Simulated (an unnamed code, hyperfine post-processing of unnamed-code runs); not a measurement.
# Fermi-contact shifts in CrCl3

How far does Cr shift the 35Cl resonances of CrCl3 at 340 K?

Main program and level: unnamed code; DFT, PBEsol+U, plane-wave PAW, default files (PAW set soft_2), collinear spin, scalar-relativistic.

## 1. Set-up

The structure is trigonal, space group R-3 (No. 148). Conventional cell: a = 5.996 Å, b = 5.996 Å, c = 17.885 Å, α = 90.00°, β = 90.00°, γ = 120.00°. Nearest to Cr lie 6 Cl at 2.35 Å. Cl has 2 Cr at 2.35 Å nearest. Farther neighbours and most contacts between anions are not listed.

The cell is a computed entry of the Materials Project. The atoms were relaxed beforehand at this level of theory at fixed cell, with all moments parallel.

## 2. All moments parallel

With all Cr moments parallel, the spin density at each nucleus is that of the fully magnetised paramagnet. A Hubbard U holds the open shell closer to the ion than the plain functional does, which changes how much spin reaches the ligands.

input.yaml reads:

```yaml
crystal:
  lattice:
    - [2.9980550308, 1.7309278791, 5.9617363935]
    - [-2.9980550308, 1.7309278791, 5.9617363935]
    - [0.0, -3.4618557582, 5.9617363935]
  atoms:
    - { symbol: Cr, position: [0.333443983, 0.333443983, 0.333443983], spin: 3.0 }
    - { symbol: Cr, position: [0.666556017, 0.666556017, 0.666556017], spin: 3.0 }
    - { symbol: Cl, position: [0.9259388356, 0.2805513654, 0.5704486906] }
    - { symbol: Cl, position: [0.4295513094, 0.0740611644, 0.7194486346] }
    - { symbol: Cl, position: [0.0740611644, 0.7194486346, 0.4295513094] }
    - { symbol: Cl, position: [0.2805513654, 0.5704486906, 0.9259388356] }
    - { symbol: Cl, position: [0.7194486346, 0.4295513094, 0.0740611644] }
    - { symbol: Cl, position: [0.5704486906, 0.9259388356, 0.2805513654] }
magnetization:
  spin_polarized: true
kpoints:
  mp_grid: { grid: [5, 5, 5] }
scf:
  lower_state_search: "off"
  occupations: { method: fermi_dirac, width: 0.02 }
hamiltonian:
  xc: pbesol
  hubbard: [{ species: Cr, l: d, u_eff: 3.7 }]
output:
  efg:
    contact_densities: true
    quadrupole_moments_barn: { Cr: -0.15, Cl: -0.08112 }
  forces: false
  write_density: true
  write_potential: true
  elf: true
  volumetric_format: npy
```

On the command line:

```sh
$ dft run input.yaml --threads 4 --pin off --max-ram 8192MiB --backend cpu --events-out ev --progress --plain --runs-dir out
```

Numbers of over 12 decimals in the logs are rounded to 6 here.

The program printed:

```text
[a pick of lines, long numbers rounded; other set-up, energy and force rows are left out]
Functional definition: PBEsol
Crystal: 8 atoms, lattice volume = 185.628 Å³
Basis set: ecut = 420 eV, 3601 PW (Γ)
Symmetry: 6 space group operations
Magnetic group: BNS 148.17 (UNI 1247), of the structure as read, at distance tolerance 5.7e-5 Å
k-points: 23 of 125
Functional: x = pbesol(κ = 0.804, μ = 0.123457), c = pbesol(β = 0.046)
SCF iter   1: F=—  HF=-13070.750632 eV  |F-HF|=—  |Δ(HF+E_count)|=         —  Δρ=8.55e-2 (↑8.55e-2 ↓2.61e-2)  dr2=3.85e1  dr2_m=2.20e0  M=6.000 μB ∫|m|=7.883 μB  β_m=0.30  ethr=3.10e-3  ⟨swp⟩=9.9  Hψ=9470  notcnv=0
preconditioner: auto → Resta (q_TF=auto, 2.319 Å⁻¹)  ε∞=5.8  [insulator: Δε(μ)=0.768 eV  Ē_g=9.181 eV  σ=0.020 eV  W_gap=1.00  n_scr=34 (ndim 8)  ℏωp=20.0 eV  f_vac=0.072  D(μ)=0.00/eV (n_scr^D=0)  ε∞_Penn≈5.8]
SCF iter   2: F=—  HF=-13066.950518 eV  |F-HF|=—  |Δ(HF+E_count)|=    3.80e0  Δρ=2.88e-2 (↑2.14e-2 ↓2.88e-2)  dr2=2.66e0  dr2_m=4.20e-1  M=6.000 μB ∫|m|=7.407 μB  β_m=0.30  ethr=3.10e-3  ⟨swp⟩=3.2  Hψ=4868  notcnv=0  defer=123
SCF iter   3: F=—  HF=-13067.187466 eV  |F-HF|=—  |Δ(HF+E_count)|=   2.37e-1  Δρ=1.82e-2 (↑1.58e-2 ↓1.82e-2)  dr2=1.02e0  dr2_m=3.11e-1  M=6.000 μB ∫|m|=7.512 μB  β_m=0.52  ethr=3.10e-3  ⟨swp⟩=2.7  Hψ=3701  notcnv=0  defer=163
SCF iter   4: F=—  HF=-13067.793727 eV  |F-HF|=—  |Δ(HF+E_count)|=   6.06e-1  Δρ=1.02e-2 (↑1.02e-2 ↓7.43e-3)  dr2=5.23e-1  dr2_m=1.59e-2  M=6.000 μB ∫|m|=7.314 μB  β_m=0.50  ethr=1.46e-3  ⟨swp⟩=2.0  Hψ=3296  notcnv=0  defer=184
SCF iter   5: F=—  HF=-13067.822166 eV  |F-HF|=—  |Δ(HF+E_count)|=   2.84e-2  Δρ=3.14e-3 (↑3.14e-3 ↓1.37e-3)  dr2=3.48e-2  dr2_m=4.09e-3  M=6.000 μB ∫|m|=7.312 μB  β_m=0.71  ethr=7.47e-4  ⟨swp⟩=2.6  Hψ=3635  notcnv=0  defer=184
SCF iter   6: F=—  HF=-13067.828929 eV  |F-HF|=—  |Δ(HF+E_count)|=   6.76e-3  Δρ=7.94e-4 (↑7.27e-4 ↓7.94e-4)  dr2=3.01e-3  dr2_m=7.13e-4  M=6.000 μB ∫|m|=7.237 μB  β_m=0.85  ethr=4.97e-5  ⟨swp⟩=2.6  Hψ=3490  notcnv=0  defer=184
SCF iter   7: F=—  HF=-13067.832450 eV  |F-HF|=—  |Δ(HF+E_count)|=   3.52e-3  Δρ=3.49e-4 (↑3.49e-4 ↓2.40e-4)  dr2=2.49e-4  dr2_m=1.25e-4  M=6.000 μB ∫|m|=7.183 μB  β_m=0.93  ethr=4.31e-6  ⟨swp⟩=2.0  Hψ=3256  notcnv=0  defer=184
SCF iter   8: F=—  HF=-13067.832971 eV  |F-HF|=—  |Δ(HF+E_count)|=   5.21e-4  Δρ=1.85e-4 (↑1.85e-4 ↓6.96e-5)  dr2=1.38e-4  dr2_m=6.12e-6  M=6.000 μB ∫|m|=7.162 μB  β_m=0.96  ethr=3.56e-7  ⟨swp⟩=2.0  Hψ=3165  notcnv=0  defer=184
SCF iter   9: F=—  HF=-13067.832974 eV  |F-HF|=—  |Δ(HF+E_count)|=   3.19e-6  Δρ=2.25e-5 (↑2.25e-5 ↓1.72e-5)  dr2=3.98e-6  dr2_m=2.67e-8  M=6.000 μB ∫|m|=7.163 μB  β_m=0.98  ethr=1.97e-7  ⟨swp⟩=2.3  Hψ=3069  notcnv=0  defer=184
SCF iter  10: F=—  HF=-13067.833003 eV  |F-HF|=—  |Δ(HF+E_count)|=   2.85e-5  Δρ=8.29e-6 (↑8.29e-6 ↓3.25e-6)  dr2=3.07e-7  dr2_m=2.75e-8  M=6.000 μB ∫|m|=7.162 μB  β_m=0.99  ethr=5.68e-9  ⟨swp⟩=2.0  Hψ=2888  notcnv=0  defer=184
iter 11 met the thresholds in force, and the SCF goes on: an eigenvalue changes by 0.24 meV, over its tolerance of 0.07 meV (output.eigenvalues, Limitations)
SCF iter  11: F=-13067.833003 eV  HF=-13067.833003 eV  |F-HF|=3.51e-9  |Δ(HF+E_count)|=   4.25e-7  Δρ=1.61e-6 (↑1.11e-6 ↓1.61e-6)  dr2=1.71e-8  dr2_m=3.83e-10  M=6.000 μB ∫|m|=7.162 μB  β_m=1.00  ethr=1.43e-10  ⟨swp⟩=12.9  Hψ=7888  notcnv=0
SCF iter  12: F=-13067.833003 eV  HF=-13067.833003 eV  |F-HF|=1.31e-9  |Δ(HF+E_count)|=   1.31e-8  Δρ=4.52e-7 (↑4.52e-7 ↓3.29e-7)  dr2=8.66e-10  dr2_m=1.44e-10  M=6.000 μB ∫|m|=7.162 μB  ethr=2.44e-11  ⟨swp⟩=1.0  Hψ=5196  notcnv=0
SCF 1 converged in 12 iterations: F = -13067.833003 eV  dr2 = 8.66e-10
SCF converged after 12 iterations
an eigenvalue changed by more than its tolerance at an iteration that met the thresholds in force, so the SCF went on 1 time: the last check found none over its tolerance
Magnetization: 6.0000 μB (38.0000 up, 32.0000 down)
Absolute magnetization: 7.1587 μB (∫|ρ↑−ρ↓|, with the PAW one-centre terms)
Per-site moments (μB) at R_I (Å): [(2.830589, 0.969151), (2.830589, 0.969151), (-0.069526, 0.969151), (-0.069526, 0.969151), (-0.069526, 0.969151), (-0.069526, 0.969151), (-0.069526, 0.969151), (-0.069526, 0.969151)]
Free energy (F): -13067.833003 eV
Fermi energy:    4.081623 eV
--- PAW observables at the nuclei: V_zz in 10²¹ V/m², potentials from the cell's mean, atoms counted from 1 ---
  atom   1  Cr V_zz =    +0.345604   η = 0.0000   by run symmetry: allowed   C_q = -1.2535 MHz
            electrostatic potential = -2851.386289 V   contact ρ = 76137.363378 e/Å³   contact ρ_s (e/Å³): all electrons -1.891386, valence +4.002533
  atom   2  Cr V_zz =    +0.345604   η = 0.0000   by run symmetry: allowed   C_q = -1.2535 MHz
            electrostatic potential = -2851.386289 V   contact ρ = 76137.363378 e/Å³   contact ρ_s (e/Å³): all electrons -1.891386, valence +4.002533
  atom   3  Cl V_zz =   -14.442894   η = 0.3547   by run symmetry: allowed   C_q = +28.3293 MHz
            electrostatic potential = -1773.375731 V   contact ρ = 24018.816904 e/Å³   contact ρ_s (e/Å³): all electrons -0.089102, valence -0.126412
  atom   4  Cl V_zz =   -14.442894   η = 0.3547   by run symmetry: allowed   C_q = +28.3293 MHz
            electrostatic potential = -1773.375731 V   contact ρ = 24018.816904 e/Å³   contact ρ_s (e/Å³): all electrons -0.089102, valence -0.126412
  atom   5  Cl V_zz =   -14.442894   η = 0.3547   by run symmetry: allowed   C_q = +28.3293 MHz
            electrostatic potential = -1773.375731 V   contact ρ = 24018.816904 e/Å³   contact ρ_s (e/Å³): all electrons -0.089102, valence -0.126412
  atom   6  Cl V_zz =   -14.442894   η = 0.3547   by run symmetry: allowed   C_q = +28.3293 MHz
            electrostatic potential = -1773.375731 V   contact ρ = 24018.816904 e/Å³   contact ρ_s (e/Å³): all electrons -0.089102, valence -0.126412
  atom   7  Cl V_zz =   -14.442894   η = 0.3547   by run symmetry: allowed   C_q = +28.3293 MHz
            electrostatic potential = -1773.375731 V   contact ρ = 24018.816904 e/Å³   contact ρ_s (e/Å³): all electrons -0.089102, valence -0.126412
  atom   8  Cl V_zz =   -14.442894   η = 0.3547   by run symmetry: allowed   C_q = +28.3293 MHz
            electrostatic potential = -1773.375731 V   contact ρ = 24018.816904 e/Å³   contact ρ_s (e/Å³): all electrons -0.089102, valence -0.126412
--- Band table (eV; the first three rows and the last of 46) ---
  k-point 0 ↑: bands = ["-69.1514", "-69.1497", "-40.6000", "-40.6000", "-40.5939", "-40.5898", "-40.5850", "-40.5850", "-11.6512", "-10.6365", "-10.5220", "-10.5220", "-10.4234", "-10.4234", "-1.7917", "-1.5582", "-1.1674", "-1.1674", "-1.0869", "-1.0869", "-0.0544", "-0.0544", "-0.0460", "0.3323", "0.6064", "0.6064", "0.9170", "1.3170", "1.3170", "1.5449", "1.8587", "1.8587", "2.0755", "2.4982", "2.5622", "2.5622", "2.7915", "2.7915", "5.3848", "5.3848", "5.5882", "5.5882", "9.4729", "10.7266", "11.5592", "12.4576"]
  k-point 1 ↑: bands = ["-69.1512", "-69.1499", "-40.6003", "-40.5989", "-40.5935", "-40.5901", "-40.5861", "-40.5846", "-11.5574", "-10.6314", "-10.6100", "-10.5423", "-10.4439", "-10.4299", "-1.7117", "-1.6235", "-1.2544", "-1.2092", "-0.9184", "-0.8397", "-0.1425", "-0.1186", "-0.0169", "0.4557", "0.6384", "0.7592", "0.8269", "0.9752", "1.3488", "1.6394", "1.7450", "1.8979", "2.1276", "2.4620", "2.5067", "2.5658", "2.6842", "2.8488", "5.3345", "5.3932", "5.4892", "5.5689", "10.0379", "11.1868", "11.3745", "11.8571"]
  k-point 2 ↑: bands = ["-69.1510", "-69.1502", "-40.6008", "-40.5965", "-40.5927", "-40.5909", "-40.5884", "-40.5840", "-11.3228", "-10.8882", "-10.5720", "-10.5439", "-10.4796", "-10.4676", "-1.8585", "-1.4019", "-1.2276", "-0.8750", "-0.7589", "-0.7035", "-0.3061", "-0.1593", "-0.0373", "0.1563", "0.5434", "0.6278", "0.8591", "1.2775", "1.3585", "1.4395", "1.6657", "2.0057", "2.2469", "2.2961", "2.4169", "2.5289", "2.7022", "2.9337", "5.3043", "5.4080", "5.4413", "5.4780", "10.7745", "11.0516", "11.2115", "11.9232"]
  k-point 22 ↓: bands = ["-66.0005", "-65.9989", "-37.5037", "-37.5019", "-37.4893", "-37.4862", "-37.4849", "-37.4841", "-11.4804", "-10.7880", "-10.6841", "-10.6055", "-10.4444", "-10.4380", "-1.1357", "-0.3895", "-0.2586", "-0.1619", "0.0361", "0.0506", "0.4069", "0.4647", "0.6205", "1.1614", "1.2398", "1.3506", "1.4709", "1.8880", "2.0493", "2.2073", "2.2344", "2.4104", "7.0237", "7.1162", "7.1937", "7.2342", "7.2513", "7.4402", "7.5196", "7.5813", "7.6294", "7.6505", "11.4631", "11.6378", "11.8928", "12.2720"]
Occupation matrices written to <dir>
```

Run time: 10 s. Hardware: 4 threads of Arm Neoverse V1, shared host; peak memory 0.89 GiB.

The cell holds 6.00 μB on 2 Cr, so S = 1.50. The contact field is B = (2μ₀/3) μB ρ_s, 7.769 T for 1 e/Å³, and A_iso = γB/(2πS) sums over all ions. The valence part leaves out the polarisation of the shells that the files keep in the core (H has none; for Li and Na most or all inner electrons count as valence):

```csv
site,atom,atoms in cell,links to Cr,field (T),valence part (T),A_iso (MHz)
Cl,3,6,bonded to 2 Cr at 2.35 Å,-0.692,-0.982,-1.93
```

Spin density in the ac plane of the conventional cell at fractional y = 0.000, with atoms of Cr and Cl within 0.2 Å of it.

Values in e/Å³, 13 rows by 16 columns, each cell a mean:
```
0.0 0.0 0.0 0.0 0.0 0.0 0.0 0.0 0.0 0.0 0.0 0.0 0.0 0.0 0.0 0.0
0.0 0.0 0.0 0.0 0.0 0.0 0.0 0.0 0.0 0.0 0.0 0.0 0.0 0.0 0.0 0.0
0.0 0.0 0.0 0.0 0.0 0.0 0.0 0.0 0.0 0.0 0.0 0.0 0.0 0.0 0.0 0.0
0.4 0.1 0.0 0.0 0.0 0.0 0.0 0.0 0.0 0.0 0.0 0.0 0.0 0.0 0.1 0.3
2.3 0.9 0.2 0.0 0.0 0.0 0.0 0.0 0.0 0.0 0.0 0.0 0.0 0.1 0.4 1.7
0.0 0.0 0.0 0.0 0.0 0.0 0.0 0.0 0.0 0.0 0.0 0.0 0.0 0.0 0.0 0.0
0.0 0.0 0.0 0.0 0.0 0.0 0.0 0.0 0.0 0.0 0.0 0.0 0.0 0.0 0.0 0.0
0.1 0.0 0.0 0.0 0.0 0.0 0.0 0.0 0.0 0.0 0.0 0.0 0.0 0.0 0.0 0.1
2.5 0.9 0.2 0.0 0.0 0.0 0.0 0.0 0.0 0.0 0.0 0.0 0.0 0.1 0.5 1.8
0.2 0.1 0.0 0.0 0.0 0.0 0.0 0.0 0.0 0.0 0.0 0.0 0.0 0.0 0.0 0.2
0.0 0.0 0.0 0.0 0.0 0.0 0.0 0.0 0.0 0.0 0.0 0.0 0.0 0.0 0.0 0.0
0.0 0.0 0.0 0.0 0.0 0.0 0.0 0.0 0.0 0.0 0.0 0.0 0.0 0.0 0.0 0.0
0.0 0.0 0.0 0.0 0.0 0.0 0.0 0.0 0.0 0.0 0.0 0.0 0.0 0.0 0.0 0.0
```
Columns run along a (6.0 Å), rows up along c (17.9 Å), edges of the conventional cell, whose origin can differ from the input's. Atoms in or near the plane, at fractional coordinates: Cr at (0.00, 0.67), Cr at (0.00, 0.33), Cl at (0.36, 0.07), Cl at (0.69, 0.59), Cl at (0.64, 0.93), Cl at (0.33, 0.74), Cl at (0.67, 0.26), Cl at (0.31, 0.41).

## 3. Spin flips

Above the ordering point the moments are not free: their couplings set the Weiss constant, which scales every shift. Reversing one ion measures these couplings, and shows at once how much of each shift that ion sends.

Changes to input.yaml since step 2:

```diff
@@ -6,4 +6,4 @@
   atoms:
-    - { symbol: Cr, position: [0.333443983, 0.333443983, 0.333443983], spin: 3.0 }
-    - { symbol: Cr, position: [0.666556017, 0.666556017, 0.666556017], spin: 3.0 }
+    - { symbol: Cr, position: [0.333443983, 0.333443983, 0.333443983], spin: -2.8 }
+    - { symbol: Cr, position: [0.666556017, 0.666556017, 0.666556017], spin: 2.8 }
     - { symbol: Cl, position: [0.9259388356, 0.2805513654, 0.5704486906] }
@@ -29,5 +29 @@
   forces: false
-  write_density: true
-  write_potential: true
-  elf: true
-  volumetric_format: npy
```

The program printed:

```text
[a pick of lines, long numbers rounded; other set-up, energy and force rows are left out]
[...]
atom   1  Cr V_zz =    +0.229228   η = 0.0000   by run symmetry: allowed   C_q = -0.8314 MHz
[...]
atom   2  Cr V_zz =    +0.229228   η = 0.0000   by run symmetry: allowed   C_q = -0.8314 MHz
[...]
atom   3  Cl V_zz =   -14.190968   η = 0.3924   by run symmetry: allowed   C_q = +27.8352 MHz
[...]
atom   4  Cl V_zz =   -14.190968   η = 0.3924   by run symmetry: allowed   C_q = +27.8352 MHz
[...]
atom   5  Cl V_zz =   -14.190968   η = 0.3924   by run symmetry: allowed   C_q = +27.8352 MHz
[...]
atom   6  Cl V_zz =   -14.190968   η = 0.3924   by run symmetry: allowed   C_q = +27.8352 MHz
[...]
atom   7  Cl V_zz =   -14.190968   η = 0.3924   by run symmetry: allowed   C_q = +27.8352 MHz
[...]
atom   8  Cl V_zz =   -14.190968   η = 0.3924   by run symmetry: allowed   C_q = +27.8352 MHz
[...]
Occupation matrices written to <dir>
```

The job ended after 19 s (4 threads; peak memory 0.79 GiB; 74 s of CPU time).

The parallel state has -13067.8330 eV at zero smearing. Each flip reverses one ion with all its periodic images. It gives an energy and, by half the change of the contact field, the share of that set of ions in each shift at 340 K (ppm; atoms of one site can get unlike shares):

```csv
atom reversed,energy (eV),change (meV),Cl
Cr1,-13067.7838,49.3,-1160 / -1120
```

In mean-field theory Θ = ΔE (S + 1) / (6 S k_B): Θ = 159 K. Couplings between an ion and its own images are missing, but in this cell they lie beyond the nearest magnetic neighbours. Θ = 0 is used for the shifts.

## 4. Other levels of theory

Spin transfer to the ligands hangs on how far the functional delocalises the open shell, so other levels show how much the fields depend on it.

Contact fields (T) with all moments parallel; times on 4 threads of Arm Neoverse V1, shared host. B3LYP ran on a 3×3×3 mesh, against 5×5×5 for the first row. Each level takes the cutoff that its files ask for.

```csv
level,moment (μB),time,Cl
PBEsol +U Cr 3.7 eV,6.00,10 s,-0.692
r2SCAN +U Cr 2 eV,6.00,27 s,-0.209
"PBEsol, all-electron datasets",6.00,20 s,0.315
B3LYP,6.00,42 s,0.301
```

## 5. From fields to shifts

The shift is δ = B · g μB (S + 1) / (3 k_B (T − Θ)) with g = 2; at 340 K and Θ = 0 K one tesla gives 3293 ppm. The anisotropy is a sum over point dipoles on the Cr ions, scaled alike; on atoms bound to Cr, spin in their own p shell adds an anisotropy that this leaves out.

```csv
site,nucleus,δ_iso (ppm),with the calculated Θ,reduced anisotropy (ppm),asymmetry
Cl,35Cl,-2280,-4280,-1340,0.41
```

The reduced anisotropy is δ_zz − δ_iso, with zz the principal value farthest from δ_iso. The Weiss constant adds its own doubt: exchange couplings from semilocal functionals with a U can miss even their sign, and a Θ lower by 100 K would lower every shift by 23 %.

35Cl MAS at 11.7 T (48.9 MHz), 62.5 kHz, 340 K; contact and dipolar shift alone, no orbital or quadrupolar part; lines under 1.5 % of the strongest are left out. Lines of the NMR spectrum (strongest = 100):

```csv
position (ppm),label,intensity
-4837.5,Cl -2,1.7
-3558.5,Cl -1,7.2
-2279.4,Cl centre,100
-1000.4,Cl +1,9.2
```

## 6. A run that failed

One trial run was spoilt on purpose (a cutoff in the wrong unit).

Changes to input.yaml since step 3:

```diff
@@ -6,4 +6,4 @@
   atoms:
-    - { symbol: Cr, position: [0.333443983, 0.333443983, 0.333443983], spin: -2.8 }
-    - { symbol: Cr, position: [0.666556017, 0.666556017, 0.666556017], spin: 2.8 }
+    - { symbol: Cr, position: [0.333443983, 0.333443983, 0.333443983], spin: 3.0 }
+    - { symbol: Cr, position: [0.666556017, 0.666556017, 0.666556017], spin: 3.0 }
     - { symbol: Cl, position: [0.9259388356, 0.2805513654, 0.5704486906] }
@@ -21,2 +21,3 @@
   occupations: { method: fermi_dirac, width: 0.02 }
+  max_iter: 100
 hamiltonian:
@@ -28,2 +29,4 @@
     quadrupole_moments_barn: { Cr: -0.15, Cl: -0.08112 }
-  forces: false
+  forces: true
+basis:
+  ecutwfc: "520 ev"
```

The program printed:

```text
Error: YAML parse error: error: line 32 column 12: unknown unit factor `ev` — a unit is read by its exact case: `eV` is a unit here, `ev` is not
  --> <input>:32:12
   |
30 |   forces: true
31 | basis:
32 |   ecutwfc: "520 ev"
   |            ^ unknown unit factor `ev` — a unit is read by its exact case: `eV` is a unit here, `ev` is not
33 | checkpoint: { write: ck, compress: false, write_wavefunctions: false, write_…
   |
```

It took 0.02 s on 4 threads; peak memory 0.031 GiB.

The program refused it. It gives no fields.

## 7. Summary of results

| Property | Result |
| --- | --- |
| spin of Cr | 1.50 |
| Weiss constant, mean field (rough, not used) | 159 K |
| 35Cl contact shift at 340 K, Θ = 0 K | -2280 ppm |

**Reading.** At 340 K the Cr moments shift 35Cl on Cl by -2280 ppm, scaled with a pure Curie law. No measured Weiss constant is at hand, and the one from single flips is too rough to scale with, so the shifts are given for a pure Curie law; each 30 K of Θ would move them by about 9 %. The calculated Θ of 159 K would multiply them by 1.88. Over the levels shown that keep the moment, the field at Cl runs from -0.692 T (PBEsol +U Cr 3.7 eV) to 0.315 T (PBEsol, ae); among the sites in the table it changes sign at Cl. On Cl the levels differ even in sign, so neither size nor sign of that shift is settled. 1 further run of this session (trial settings, or flips that did not finish) is not shown. All this holds only well above the ordering temperature and the strongest exchange, neither of which is computed. The orbital (chemical) shift and the pseudocontact shift from g anisotropy are not included. For anions bound to the magnetic ion the point-dipole anisotropy lacks the spin in their own p orbitals, and their lines are broad and relax fast. On Cl total and valence fields differ by over a quarter of the total (by up to 0.42 times the total); that core part hangs on the functional and on the program's treatment of the cores, and where it exceeds the total neither size nor sign of the shift is settled. The dipole sum is for a spherical crystallite; bulk susceptibility, which broadens real lines, and quadrupolar couplings are left out.

[Logs are printed without paths, hosts, clocks, repeated set-up lines and the standing remarks that a program may print on its own settings, such as how far it seeks lower states.]

[Hosts, paths, dates, database ids (printed as entryN), source tags and the programs' standing remarks are cut or masked in the printed files.]
